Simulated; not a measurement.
# Ce (Fm-3m): thermal expansion from first principles, part 3 of 4

Wanted: α(T), C_P(T) and B(T) of Ce in the quasi-harmonic approximation.

DFT PBE, scalar-relativistic, plane waves, PAW.

So far, principal linear expansion coefficients at 298 K (× 1e-6/K): step 6 (the quasi-harmonic study, q-mesh 2×2×2) 7.37.

## (7) Phonons on strained cells, q-mesh 4×4×4

The study relaxes the crystal at several strains, solves the phonons on some of them and minimises the free energy at each temperature (static energy, vibrations, the electrons in a metal, and PV under a set pressure); the q-mesh sets how far the force constants reach.

The input, input.yaml:

```yaml
crystal:
  lattice:
    - [0.0, 2.36405011, 2.36405011]
    - [2.36405011, 0.0, 2.36405011]
    - [2.36405011, 2.36405011, 0.0]
  atoms:
    - { symbol: Ce, position: [0.0, 0.0, 0.0] }
kpoints:
  mp_grid: { grid: [16, 16, 16] }
hamiltonian:
  xc: pbe
scf:
  occupations: { method: methfessel_paxton, width: 0.15 }
output:
  eigenvalues: true
phonons:
  method: dfpt
  qmesh: [4, 4, 4]
  temperatures: { t_max: 1200.0, t_step: 50 }
  thermal_expansion: {}
```

Started as:

```sh
> dft run input.yaml --threads 4 --pin off --max-ram 8192MiB --backend cpu --events-out ev --progress --plain --runs-dir out
```

Numbers of over 12 decimals in the logs are rounded to 6 here.

The program printed:

```text
[...]
Crystal: 1 atoms, lattice volume = 26.424 Å³
Basis set: ecut = 487.2 eV, 645 PW (Γ), exchange–correlation on 50×50×50 points (8 copies of the dense FFT grid, shifted against one another)
Bands: 16, of which v1, the nominal top of the filled ones, is band 6 counted from 1 (5 counted from 0)
Symmetry: 48 space group operations
[...]
k-points: 145 of 4096
[...]
SCF iter   1: F=—  HF=-6579.521623 eV  |F-HF|=—  |Δ(HF+E_count)|=         —  Δρ=2.59e-1  dr2=1.15e1  ethr=3.10e-3  ⟨swp⟩=5.6  Hψ=12039  notcnv=0
[...]
SCF iter  13: F=-6575.595094 eV  HF=-6575.595094 eV  |F-HF|=9.09e-13  |Δ(HF+E_count)|=  1.09e-11  S|Δr|=    0.00e0  Δρ=7.41e-8  dr2=2.57e-13  ethr=1.00e-12  ⟨swp⟩=10.9  Hψ=10452  notcnv=0
SCF 1 converged in 13 iterations: F = -6575.595094 eV  dr2 = 2.57e-13
[...]
relax step   1: F+E_penalty+E_count = -6575.59509358 eV  Δ(F+E_penalty+E_count) = +0.000e0 eV  max|allowed force component| = 0.000e0 eV/Å  Δτ_max = 0.0000 Å  (13 SCF iters, accepted)
SCF converged after 13 iterations
[...]
Free energy (F): -6575.595094 eV
[...]
Internal energy: -6575.597934 eV  (E = F + TS)
E sigma→0 (E₀):  -6575.595804 eV
Entropy (-TS):   0.002840 eV (2.840 meV/atom)
Fermi energy:    16.438324 eV
[...]
--- Stress (GPa, compression-positive) ---
       -0.001499      -0.000000       0.000000
       -0.000000      -0.001499       0.000000
        0.000000      -0.000000      -0.001499
  P = ⅓ Tr σ = -0.0015 GPa (-0.015 kbar)
--- Band table (eV; the first three rows and the last of 145) ---
  k-point 0: bands = [... 2 lower, 0.4832, 0.4832, 13.5388, 16.1974, 16.7949, 16.7949, 16.7949, 17.5580, ... 6 higher]
  k-point 1: bands = [... 2 lower, 0.4687, 0.4687, 13.7178, 16.1477, 16.7793, 16.8014, 16.8014, 17.4460, ... 6 higher]
  k-point 2: bands = [... 2 lower, 0.4276, 0.4276, 14.1777, 16.0502, 16.7339, 16.8212, 16.8212, 17.2785, ... 6 higher]
  k-point 144: bands = [... 2 lower, -1.4369, -0.6523, 15.2205, 16.4582, 16.4582, 16.6329, 17.0983, 17.0983, ... 6 higher]
── thermal expansion: 3 new cells, 3 in all ──
thermal expansion: relaxation of cell 2
thermal expansion: relaxation of cell 3
── thermal expansion: 2 new cells, 5 in all ──
thermal expansion: relaxation of cell 4
thermal expansion: lower-state search of cell 4
thermal expansion: electrons of cell 4
thermal expansion: phonons of cell 4
thermal expansion: relaxation of cell 5
thermal expansion: electrons of cell 1
thermal expansion: electrons of cell 2
thermal expansion: electrons of cell 3
thermal expansion: electrons of cell 5
thermal expansion: phonons of cell 5
── thermal expansion: 8 new cells, 13 in all ──
thermal expansion: relaxation of cell 6
thermal expansion: relaxation of cell 7
thermal expansion: relaxation of cell 8
thermal expansion: relaxation of cell 9
thermal expansion: relaxation of cell 10
thermal expansion: relaxation of cell 11
thermal expansion: relaxation of cell 12
thermal expansion: relaxation of cell 13
thermal expansion: electrons of cell 6
thermal expansion: electrons of cell 7
thermal expansion: electrons of cell 8
thermal expansion: electrons of cell 9
thermal expansion: electrons of cell 10
thermal expansion: electrons of cell 11
thermal expansion: electrons of cell 12
thermal expansion: electrons of cell 13
thermal expansion: phonons of cell 6
thermal expansion: phonons of cell 7
thermal expansion: phonons of cell 8
thermal expansion: phonons of cell 9
thermal expansion: phonons of cell 10
--- Relaxed structure (1 steps of the walk, 1 accepted, 0 SCFs on fresh bases) ---
  F+E_penalty+E_count = -6575.59509358 eV   max|allowed force component| = 0.000e0 eV/Å
  atoms:
    - { symbol: Ce, position: [0.0, 0.0, 0.0] }
--- Thermal expansion: 13 cells in 3 rounds, 0 GPa ---
  no lower state was reached at cell 4; its state was not examined: fill_not_monotonic
  without vibrations: a 3.34293, b 3.34293, c 3.34293 Å, V 26.4160 Å³, B 40.44 GPa
  at 0 K: a 3.34592, b 3.34592, c 3.34592 Å, V 26.4869 Å³, B 40.09 GPa
  zero-point expansion: a +0.089, b +0.089, c +0.089, V +0.268 %
[...]
0.00    3.34592    3.34592    3.34592    26.4869 |    0.00    0.00    0.00    0.00 |   36.56 |     0.000     0.000 |    40.09    40.09
   150.00    3.35058    3.35058    3.35058    26.5977 |   14.14   14.14   14.14   42.43 |   45.65 |    24.480    24.310 |    39.27    39.55
   298.15    3.35816    3.35816    3.35816    26.7788 |   16.21   16.21   16.21   48.63 |       - |    26.748    26.315 |    38.08    38.71
   400.00    3.36392    3.36392    3.36392    26.9166 |   17.41   17.41   17.41   52.22 |   50.54 |    27.912    27.254 |    37.21    38.11
   550.00    3.37319    3.37319    3.37319    27.1399 |   19.37   19.37   19.37   58.12 |   53.55 |    29.783    28.694 |    35.84    37.20
   700.00    3.38361    3.38361    3.38361    27.3921 |   21.83   21.83   21.83   65.50 |   56.99 |    32.158    30.455 |    34.37    36.30
   850.00    3.39548    3.39548    3.39548    27.6815 |   25.01   25.01   25.01   75.02 |   61.08 |    35.296    32.683 |    32.77    35.39
  1000.00    3.40923    3.40923    3.40923    28.0192 |   29.03   29.03   29.03   87.10 |   66.00 |    39.331    35.362 |    31.00    34.48
  1150.00    3.42535    3.42535    3.42535    28.4183 |   33.99   33.99   33.99  101.97 |   71.87 |    44.296    38.349 |    29.06    33.57
  1200.00    3.43133    3.43133    3.43133    28.5676 |   35.86   35.86   35.86  107.57 |   74.07 |    46.155    39.378 |    28.37    33.26
[...]
vibrations' free energy: its fit leaves 0.0003 meV an atom at the most
[...]
free energies summed between the sampled wave vectors
[...]
the FFT grids of the static calculations differ: 24 × 24 × 24, 25 × 25 × 25, 27 × 27 × 27
```

Run time: 32 min. Hardware: 4 threads of Intel Xeon Platinum 8559C (Emerald Rapids), shared host; peak memory 4.9 GiB; 2 h of CPU time.

This step gave:

```yaml
volume_expansion_coefficient_at_298_k: 48.63 1e-6/K
c_p_at_298_k: 26.75 J/mol-atom/K
entropy_at_298_k: 50.48 J/mol-atom/K
grueneisen_parameter_at_298_k: 1.135
volume_at_298_k: 26.78 Å³/atom
principal_linear_expansion_coefficients_at_298_k: 16.21, 16.21, 16.21 1e-6/K
```

Strained cells of the study; zero-point energy where phonons were solved; the pressures are stresses at a fixed cutoff and can carry an offset from the finite basis. Expansion cells, by row:

```
cell  |a| (Å)  |b| (Å)  |c| (Å)  V (Å³/atom)  E - E_lowest (meV/atom)  pressure, compression positive (GPa)  gap (eV)  zero-point energy (meV/atom)
   1    3.343    3.343    3.343        26.42                        0                                -0.005         -                             -
   2     3.37     3.37     3.37        27.06                    1.881                                -0.924         -                             -
   3    3.317    3.317    3.317         25.8                    1.941                                 1.016         -                             -
   4    3.343    3.343    3.343        26.43                        0                                -0.012         -                         15.88
   5     3.36     3.36     3.36        26.83                    0.762                                -0.599         -                         15.61
   6    3.367    3.367    3.367        26.99                    1.498                                -0.829         -                          15.5
   7    3.391    3.391    3.391        27.57                     5.83                                -1.572         -                         15.13
   8    3.415    3.415    3.415        28.16                    12.86                                -2.246         -                         14.77
   9    3.439    3.439    3.439        28.76                    22.44                                -2.858         -                          14.4
  10    3.463    3.463    3.463        29.37                    34.47                                -3.414         -                         14.05
  11     3.31     3.31     3.31        25.65                    3.019                                 1.281         -                             -
  12    3.327    3.327    3.327        26.04                    0.735                                 0.614         -                             -
  13    3.491    3.491    3.491        30.08                    50.88                                -3.983         -                             -
```

(Continued in part 4 of 4.)

[Logs are printed without paths, hosts, clocks, repeated set-up lines and the standing remarks that a program may print on its own settings, such as how far it seeks lower states.]

[Hosts, paths, dates, database ids (printed as entryN), source tags and the programs' standing remarks are cut or masked in the printed files.]

[A step with changed settings may run another functional than the one named; its input shows which.]

[Pressures of single members of a volume series are the stress at the run's cutoff; with an incomplete basis they can lie off −dE/dV of the same runs, and they are not shown converged.]
